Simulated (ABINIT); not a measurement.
**TlBr (Fm-3m): making up for missing bands**

Wanted: gap and time of TlBr (Fm-3m) with truncated and completed band sums.

Program: ABINIT 10.8.3. Level of theory: LDA and many-body steps on it, plane waves. Results are calculated unless marked as measured.

This is a report of a sequence of runs, with most program output left out.

## Step 1: Starting point

The structure is cubic, space group Fm-3m (No. 225). Conventional cell: a = 6.684 Å, b = 6.684 Å, c = 6.684 Å, α = 90.00°, β = 90.00°, γ = 90.00°. Nearest to Tl lie 6 Br at 3.34 Å. Br has 6 Tl at 3.34 Å nearest. Farther neighbours and most contacts between anions are not listed.

As a file:

```cif
data_structure
_symmetry_space_group_name_H-M 'Fm-3m'
_symmetry_Int_Tables_number 225
_cell_length_a 6.6841
_cell_length_b 6.6841
_cell_length_c 6.6841
_cell_angle_alpha 90.000
_cell_angle_beta 90.000
_cell_angle_gamma 90.000
_cell_volume 298.62
loop_
_atom_site_label
_atom_site_type_symbol
_atom_site_symmetry_multiplicity
_atom_site_Wyckoff_symbol
_atom_site_fract_x
_atom_site_fract_y
_atom_site_fract_z
_atom_site_occupancy
Tl1 Tl 4 a 0.00000 0.00000 0.00000 1
Br1 Br 4 b 0.50000 0.00000 0.00000 1
```

The cell and positions are those that the Materials Project relaxed with its own functionals (PBE, PBE+U or r2SCAN), kept fixed. This is not the form that TlBr usually takes at ambient conditions. Spin-orbit coupling is left out unless a step names it.

## Step 2: Empty states on the mesh, 4×4×4 mesh, 121 bands

This step: ABINIT 10.8.3; DFT, LDA, plane waves, norm-conserving pseudopotentials.

The sums over transitions need many empty states on a uniform mesh; this step solves for them.

The input, run.abi:

```
acell 3*1.0 Angstrom
rprim 
  0.000000000000 3.342041763500 3.342041763500
  3.342041763500 -0.000000000000 3.342041763500
  3.342041763500 3.342041763500 0.000000000000
ntypat 2
znucl 81 35
natom 2
typat 1 2
xred 
  0.000000000000 0.000000000000 0.000000000000
  0.500000000000 0.500000000000 0.500000000000
pp_dirpath "pseudos"
pseudos "Tl.upf, Br.upf"
ecut 27
ngkpt 4 4 4
nshiftk 1
shiftk 0 0 0
kptopt 1
chksymbreak 0
irdden 1
istwfk *1
nband 121
prtvol 0
optdriver 6
gwr_task "HDIAGO"
paral_kgb 0
occopt 1
indata_prefix "in"
outdata_prefix "out"
tmpdata_prefix "tmp"
```

Run with:

```
$ OMP_NUM_THREADS=1 mpirun -n 4 abinit run.abi > log
```

The job ended after 67 s (4 MPI ranks of Arm Neoverse V1, shared host; peak memory 2.7 GiB).

Numbers from this step:

```yaml
gap: 1.960 eV
k_of_the_valence_top: 0.5, 0, 0
k_of_the_conduction_bottom: 0.5, 0, 0
least_direct_gap: 1.960 eV
k_points_computed: 8
lowest_point_of_the_top_converged_band_above_the_valence_top: 65.1444 eV
```

On this mesh the gap is 1.960 eV.

The density comes from a self-consistent run that is not shown.

## Step 3: Screening, 4×4×4 mesh, 113 bands, screening to 152.4 eV

The RPA dielectric matrix is built and inverted for each q.

This step: RPA screening on LDA, plane waves, norm-conserving pseudopotentials.

run.abi, as its differences from that of step 2:

```diff
@@ -20,10 +20,11 @@
 chksymbreak 0
-irdden 1
 istwfk *1
-nband 121
-prtvol 0
-optdriver 6
-gwr_task "HDIAGO"
-paral_kgb 0
 occopt 1
+irdwfk 1
+optdriver 3
+nband 113
+ecuteps 5.6
+inclvkb 2
+awtr 1
+symchi 1
 indata_prefix "in"
```

Wall time 38 s (4 MPI ranks); peak memory 1 GiB; 2.5 min of CPU time.

Numbers from this step:

```
ε∞ with local fields, on this mesh, along the program's q direction : 5.172
the same without local fields                                       : 6.277
plasma frequency                                                    : 19.22 eV
plane waves in the screening matrix                                 : 331
```

Local fields lower ε∞ by 18 %.

## Step 4: 113 bands

The self-energy is evaluated for the states that the input lists, and the levels follow from it, in one-shot runs by the linearised quasiparticle equation.

This step: G0W0 on LDA, plane waves, norm-conserving pseudopotentials.

run.abi, as its differences from that of step 3:

```diff
@@ -23,8 +23,17 @@
 irdwfk 1
-optdriver 3
+optdriver 4
 nband 113
+gwcalctyp 0
+ecutsigx 27
+symsigma 1
+nkptgw 2
+kptgw 
+  0.5000000000 0.0000000000 0.0000000000
+  0.0000000000 0.0000000000 0.0000000000
+bdgw 
+  8 13
+  8 13
 ecuteps 5.6
-inclvkb 2
-awtr 1
-symchi 1
+irdscr 1
+ppmodel 1
 indata_prefix "in"
```

It took 22 s on 4 MPI ranks; peak memory 1.1 GiB.

This step gave:

```yaml
g0w0_gap_on_the_points_computed: 3.320 eV
starting_gap_on_the_mesh: 1.960 eV
k_of_the_valence_top: 0.5, 0, 0
k_of_the_conduction_bottom: 0.5, 0, 0
z_at_the_valence_top: 0.792
z_at_the_conduction_bottom: 0.824
least_direct_g0w0_gap_on_the_computed_points: 3.320 eV
```

The gap on the mesh goes from 1.96 eV to 3.32 eV, a correction of +1.36 eV.

## Step 5: Screening, 4×4×4 mesh, 19 bands, screening to 152.4 eV

This step: RPA screening on LDA, plane waves, norm-conserving pseudopotentials.

run.abi, as its differences from that of step 4:

```diff
@@ -23,17 +23,8 @@
 irdwfk 1
-optdriver 4
-nband 113
-gwcalctyp 0
-ecutsigx 27
-symsigma 1
-nkptgw 2
-kptgw 
-  0.5000000000 0.0000000000 0.0000000000
-  0.0000000000 0.0000000000 0.0000000000
-bdgw 
-  8 13
-  8 13
+optdriver 3
+nband 19
 ecuteps 5.6
-irdscr 1
-ppmodel 1
+inclvkb 2
+awtr 1
+symchi 1
 indata_prefix "in"
```

Elapsed: 6.1 s, on 4 MPI ranks; peak memory 0.59 GiB.

This step gave:

| Property | Result |
| --- | --- |
| ε∞ with local fields, on this mesh, along the program's q direction | 5.097 |
| the same without local fields | 6.029 |
| plasma frequency | 19.22 eV |
| plane waves in the screening matrix | 331 |

## Step 6: 19 bands

This step: G0W0 on LDA, plane waves, norm-conserving pseudopotentials.

run.abi, as its differences from that of step 5:

```diff
@@ -23,8 +23,17 @@
 irdwfk 1
-optdriver 3
+optdriver 4
 nband 19
+gwcalctyp 0
+ecutsigx 27
+symsigma 1
+nkptgw 2
+kptgw 
+  0.5000000000 0.0000000000 0.0000000000
+  0.0000000000 0.0000000000 0.0000000000
+bdgw 
+  8 13
+  8 13
 ecuteps 5.6
-inclvkb 2
-awtr 1
-symchi 1
+irdscr 1
+ppmodel 1
 indata_prefix "in"
```

Wall time 6.4 s (4 MPI ranks); peak memory 0.72 GiB.

Numbers from this step:

```yaml
g0w0_gap_on_the_points_computed: 3.011 eV
starting_gap_on_the_mesh: 1.960 eV
k_of_the_valence_top: 0.5, 0, 0
k_of_the_conduction_bottom: 0.5, 0, 0
z_at_the_valence_top: 0.795
z_at_the_conduction_bottom: 0.829
least_direct_g0w0_gap_on_the_computed_points: 3.011 eV
```

Against G0W0 in ABINIT (4×4×4 mesh, 113 bands, screening to 152.4 eV, Godby-Needs plasmon pole), the gap moves by −0.309 eV.

## Step 7: Screening, 4×4×4 mesh, 19 bands, screening to 152.4 eV

This step: RPA screening on LDA, plane waves, norm-conserving pseudopotentials.

run.abi, as its differences from that of step 6:

```diff
@@ -23,17 +23,10 @@
 irdwfk 1
-optdriver 4
+optdriver 3
 nband 19
-gwcalctyp 0
-ecutsigx 27
-symsigma 1
-nkptgw 2
-kptgw 
-  0.5000000000 0.0000000000 0.0000000000
-  0.0000000000 0.0000000000 0.0000000000
-bdgw 
-  8 13
-  8 13
 ecuteps 5.6
-irdscr 1
-ppmodel 1
+inclvkb 2
+awtr 1
+symchi 1
+gwcomp 1
+gwencomp 1.5
 indata_prefix "in"
```

Run time: 32 s. Hardware: 4 MPI ranks; peak memory 0.75 GiB; 2.1 min of CPU time.

This step gave:

| Quantity | Value |
| --- | --- |
| ε∞ with local fields, on this mesh, along the program's q direction | 5.264 |
| the same without local fields | 6.029 |
| plasma frequency | 19.22 eV |
| plane waves in the screening matrix | 331 |

## Step 8: 19 bands, completed

This step: G0W0 on LDA, plane waves, norm-conserving pseudopotentials.

run.abi, as its differences from that of step 7:

```diff
@@ -23,8 +23,17 @@
 irdwfk 1
-optdriver 3
+optdriver 4
 nband 19
+gwcalctyp 0
+ecutsigx 27
+symsigma 1
+nkptgw 2
+kptgw 
+  0.5000000000 0.0000000000 0.0000000000
+  0.0000000000 0.0000000000 0.0000000000
+bdgw 
+  8 13
+  8 13
 ecuteps 5.6
-inclvkb 2
-awtr 1
-symchi 1
+irdscr 1
+ppmodel 1
 gwcomp 1
```

The job ended after 6.8 s (4 MPI ranks; peak memory 0.72 GiB; 27 s of CPU time).

Numbers from this step:

* G0W0 gap on the points computed: 3.491 eV
* starting gap on the mesh: 1.960 eV
* k of the valence top: 0.5, 0, 0
* k of the conduction bottom: 0.5, 0, 0
* least direct G0W0 gap on the computed points: 3.491 eV

Against G0W0 in ABINIT (4×4×4 mesh, 113 bands, screening to 152.4 eV, Godby-Needs plasmon pole), the gap moves by +0.171 eV.

## Step 9: Screening, 4×4×4 mesh, 46 bands, screening to 152.4 eV

This step: RPA screening on LDA, plane waves, norm-conserving pseudopotentials.

run.abi, as its differences from that of step 8:

```diff
@@ -23,19 +23,8 @@
 irdwfk 1
-optdriver 4
-nband 19
-gwcalctyp 0
-ecutsigx 27
-symsigma 1
-nkptgw 2
-kptgw 
-  0.5000000000 0.0000000000 0.0000000000
-  0.0000000000 0.0000000000 0.0000000000
-bdgw 
-  8 13
-  8 13
+optdriver 3
+nband 46
 ecuteps 5.6
-irdscr 1
-ppmodel 1
-gwcomp 1
-gwencomp 1.5
+inclvkb 2
+awtr 1
+symchi 1
 indata_prefix "in"
```

Wall time 13 s (4 MPI ranks); peak memory 0.71 GiB.

This step gave:

```
ε∞ with local fields, on this mesh, along the program's q direction : 5.157
the same without local fields                                       : 6.228
plasma frequency                                                    : 19.22 eV
plane waves in the screening matrix                                 : 331
```

## Step 10: 46 bands

This step: G0W0 on LDA, plane waves, norm-conserving pseudopotentials.

run.abi, as its differences from that of step 9:

```diff
@@ -23,8 +23,17 @@
 irdwfk 1
-optdriver 3
+optdriver 4
 nband 46
+gwcalctyp 0
+ecutsigx 27
+symsigma 1
+nkptgw 2
+kptgw 
+  0.5000000000 0.0000000000 0.0000000000
+  0.0000000000 0.0000000000 0.0000000000
+bdgw 
+  8 13
+  8 13
 ecuteps 5.6
-inclvkb 2
-awtr 1
-symchi 1
+irdscr 1
+ppmodel 1
 indata_prefix "in"
```

Run time: 11 s. Hardware: 4 MPI ranks; peak memory 0.83 GiB.

Numbers from this step:

| Item | Value |
| --- | --- |
| G0W0 gap on the points computed | 3.104 eV |
| starting gap on the mesh | 1.960 eV |
| k of the valence top | 0.5, 0, 0 |
| k of the conduction bottom | 0.5, 0, 0 |
| least direct G0W0 gap on the computed points | 3.104 eV |

Against G0W0 in ABINIT (4×4×4 mesh, 113 bands, screening to 152.4 eV, Godby-Needs plasmon pole), the gap moves by −0.216 eV.

## Step 11: Screening, 4×4×4 mesh, 46 bands, screening to 152.4 eV

This step: RPA screening on LDA, plane waves, norm-conserving pseudopotentials.

run.abi, as its differences from that of step 10:

```diff
@@ -23,17 +23,10 @@
 irdwfk 1
-optdriver 4
+optdriver 3
 nband 46
-gwcalctyp 0
-ecutsigx 27
-symsigma 1
-nkptgw 2
-kptgw 
-  0.5000000000 0.0000000000 0.0000000000
-  0.0000000000 0.0000000000 0.0000000000
-bdgw 
-  8 13
-  8 13
 ecuteps 5.6
-irdscr 1
-ppmodel 1
+inclvkb 2
+awtr 1
+symchi 1
+gwcomp 1
+gwencomp 3
 indata_prefix "in"
```

Elapsed: 33 s, on 4 MPI ranks; peak memory 0.87 GiB.

This step gave:

```yaml
eps_infinity_with_local_fields_on_this_mesh_along_the_program_s_q_direction: 5.223
the_same_without_local_fields: 6.228
plasma_frequency: 19.22 eV
plane_waves_in_the_screening_matrix: 331
```

## Step 12: 46 bands, completed

This step: G0W0 on LDA, plane waves, norm-conserving pseudopotentials.

run.abi, as its differences from that of step 11:

```diff
@@ -23,8 +23,17 @@
 irdwfk 1
-optdriver 3
+optdriver 4
 nband 46
+gwcalctyp 0
+ecutsigx 27
+symsigma 1
+nkptgw 2
+kptgw 
+  0.5000000000 0.0000000000 0.0000000000
+  0.0000000000 0.0000000000 0.0000000000
+bdgw 
+  8 13
+  8 13
 ecuteps 5.6
-inclvkb 2
-awtr 1
-symchi 1
+irdscr 1
+ppmodel 1
 gwcomp 1
```

Run time: 12 s. Hardware: 4 MPI ranks; peak memory 0.84 GiB.

Numbers from this step:

```yaml
g0w0_gap_on_the_points_computed: 3.312 eV
starting_gap_on_the_mesh: 1.960 eV
k_of_the_valence_top: 0.5, 0, 0
k_of_the_conduction_bottom: 0.5, 0, 0
least_direct_g0w0_gap_on_the_computed_points: 3.312 eV
```

Against G0W0 in ABINIT (4×4×4 mesh, 113 bands, screening to 152.4 eV, Godby-Needs plasmon pole), the gap moves by −0.008 eV.

## Step 13: The runs together

Times are wall times on 4 MPI ranks of Arm Neoverse V1, shared host, good to a factor of about two. A run's time includes the screening step that it read.

```csv
run,mesh,bands,screening cutoff (eV),DFT gap (eV),gap on the mesh (eV),direct (eV),ε∞ used,time
113 bands,4×4×4,113,152.4,1.960,3.320,3.320,5.17,60 s
19 bands,4×4×4,19,152.4,1.960,3.011,3.011,5.10,12 s
"19 bands, completed",4×4×4,19,152.4,1.960,3.491,3.491,5.26,38 s
46 bands,4×4×4,46,152.4,1.960,3.104,3.104,5.16,24 s
"46 bands, completed",4×4×4,46,152.4,1.960,3.312,3.312,5.22,45 s
```

## Step 14: What came out

```yaml
113_bands: 3.320 eV
19_bands: 3.011 eV
19_bands_completed: 3.491 eV
46_bands: 3.104 eV
46_bands_completed: 3.312 eV
```

19 bands: −0.309 eV against 113 bands. 19 bands, completed: +0.171 eV against 113 bands. 46 bands: −0.216 eV against 113 bands. 46 bands, completed: −0.008 eV against 113 bands. The row with most bands is itself short of the limit, so it is no exact reference, and agreement of a truncated run with it can be a cancellation between the edges. In the G0W0 runs levels were corrected at 2 k points alone, so a gap called «on the mesh» is the least over those, and an edge elsewhere would be missed. Where an edge is built on 6p states of lead, bismuth or thallium, scalar-relativistic gaps usually stand too wide, by a few tenths to over one eV. The norm-conserving file of at least one element keeps a d shell over frozen s and p shells of the same row. Exchange with those shells is missing from the self-energy, an error of 0.3 to 0.9 eV in cases checked, whose sign depends on which edge lies on those atoms. The many-body steps are scalar-relativistic: spin-orbit coupling is not in them.

[Paths, hosts, dates, memory and timing lines, banners, echoed tables and standing remarks are left out of the program output.]

[Logs are printed without paths, hosts, clocks, repeated set-up lines and the standing remarks that a program may print on its own settings, such as how far it seeks lower states.]

[Runs of the session that timed out or met a known fault of the program may be left out.]

[Hosts, paths, dates, database ids (printed as entryN), source tags and the programs' standing remarks are cut or masked in the printed files.]

[G0W0 gaps are taken among the corrected bands and points alone; a level outside them can change the order at an edge.]

[Where the unnamed code stands beside ABINIT at settings called matched, ABINIT's density can come from a denser mesh and the files from another edition; pairs whose starting gaps differed by over 0.03 eV were left out, so agreement reads better than it is.]
